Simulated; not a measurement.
## How ZrO2 (Cubic zirconia) absorbs and reflects light

Aim: the dielectric function of ZrO2 (Cubic zirconia), and the optical constants that follow from it. The cell comes from an older database entry, whose edges can differ from later determinations, mostly by under a per cent.

Method: DFT, PBE, plane-wave PAW, default files, scalar-relativistic, independent-particle optical response without local fields.

The database entry behind the starting cell differs from later determinations by our own check (about 0.5 % short), so it need not match the best structure at ambient conditions.

## 1. The structure

The structure is cubic, space group Fm-3m (No. 225). Conventional cell: a = 5.070 Å, b = 5.070 Å, c = 5.070 Å, α = 90.00°, β = 90.00°, γ = 90.00°. Zr has 8 O at 2.20 Å nearest. O has 4 Zr at 2.20 Å nearest. Farther neighbours and most contacts between anions are not listed.

## 2. Ground state and bands

First the ground state: is it a metal or has it a gap?

This step: DFT, PBE, plane-wave PAW, default files, scalar-relativistic, ground state.

File input.yaml:

```yaml
crystal:
  lattice:
    - [0.0, 2.535, 2.535]
    - [2.535, 0.0, 2.535]
    - [2.535, 2.535, 0.0]
  atoms:
    - { symbol: Zr, position: [0.0, 0.0, 0.0] }
    - { symbol: O, position: [0.75, 0.75, 0.75] }
    - { symbol: O, position: [0.25, 0.25, 0.25] }
kpoints:
  mp_grid: { grid: [8, 8, 8] }
  band_path:
    path:
      - [[0.0, 0.0, 0.0], [0.5, 0.0, 0.5], [0.5, 0.25, 0.75], [0.375, 0.375, 0.75], [0.0, 0.0, 0.0], [0.5, 0.5, 0.5], [0.625, 0.25, 0.625], [0.5, 0.25, 0.75], [0.5, 0.5, 0.5], [0.375, 0.375, 0.75]]
      - [[0.625, 0.25, 0.625], [0.5, 0.0, 0.5]]
    npoints: 5
scf:
  occupations: { method: fermi_dirac, width: 0.05 }
  n_extra_bands: 7
hamiltonian:
  xc: pbe
  pseudopotentials: { kind: paw }
output:
  forces: true
  stress: true
  populations: true
  write_bands: true
```

On the command line:

```bash
> dft run input.yaml --threads 4 --pin off --max-ram 8192MiB --backend cpu --events-out ev --progress --plain --runs-dir out
```

The runs that follow: spectrum. Settings of the main run: response mesh 8×8×8, line width 0.1 eV, cutoff 420 eV, fixed occupations.

What does the calculation give for the gap on the path and least direct gap on the path?

Light drives vertical transitions, so the absorption sets in only above the least direct gap, 3.84 eV, apart from the broadening. At this level (PBE, independent particles) ZrO2 has ε∞ = 5.90 and n = 2.44 at 1550 nm; absorption sets in near 3.9 eV, and Im ε peaks at 8.7 eV. The gap is indirect (3.39 eV), so absorption without phonons can begin only at the direct gap of 3.84 eV.

* gap on the path: 3.39 eV
* least direct gap on the path: 3.84 eV
* electronic dielectric constant ε∞, mean over x, y and z (by symmetry where fewer were run) (independent particles): 5.90
* absorption onset, first axis (α over 10⁴ cm⁻¹, or the direct gap if that lies higher): 3.85 eV
* main peak of Im epsilon, first axis: 8.65 eV

Absorption passes 10⁴ cm⁻¹ from the direct gap on, 3.84 eV, in the ultraviolet, so the visible is passed. Distinct maxima of Im ε, read by a parabola through the highest points, lie at 5.44 eV (5.1), 8.21 eV (12), 8.65 eV (13) and 10.62 eV (4.5). The f-sum over the summed bands holds 15.7 of the cell's 24 electrons outside the frozen cores, 12 of which lie in bands more than 12 eV below the Fermi level, whose transitions come at higher energies. Up to 14 eV the strength has a mean oscillator energy of 7.7 eV, and these transitions give 83 % of ε∞ − 1 along x; the rest comes from higher ones. A film 1 µm thick would pass 68 % of daylight and look colourless, dimmed by reflection in transmission (x = 0.315, y = 0.331). Excitons and phonon-assisted transitions are missing, and so are local fields; PBE gaps are as a rule too small, which pulls the onset down and ε∞ up. In the base run ε includes the program's bounded estimate of what the bands above those summed add.

Wall times of the underlying runs (PBE, ZrO2, 3 atoms, k-mesh 8×8×8, cutoff 420 eV), all on 4 threads of Intel Xeon Platinum 8375C at 2.90GHz (Ice Lake), shared host:

| run | dense mesh | wall time |
| --- | --- | --- |
| SCF and bands | – | 1.8 s |
| SCF and optical response | 8×8×8 | 3.1 s |

[Logs are printed without paths, hosts, clocks, repeated set-up lines and the standing remarks that a program may print on its own settings, such as how far it seeks lower states.]

[Hosts, paths, dates, database ids (printed as entryN), source tags and the programs' standing remarks are cut or masked in the printed files.]
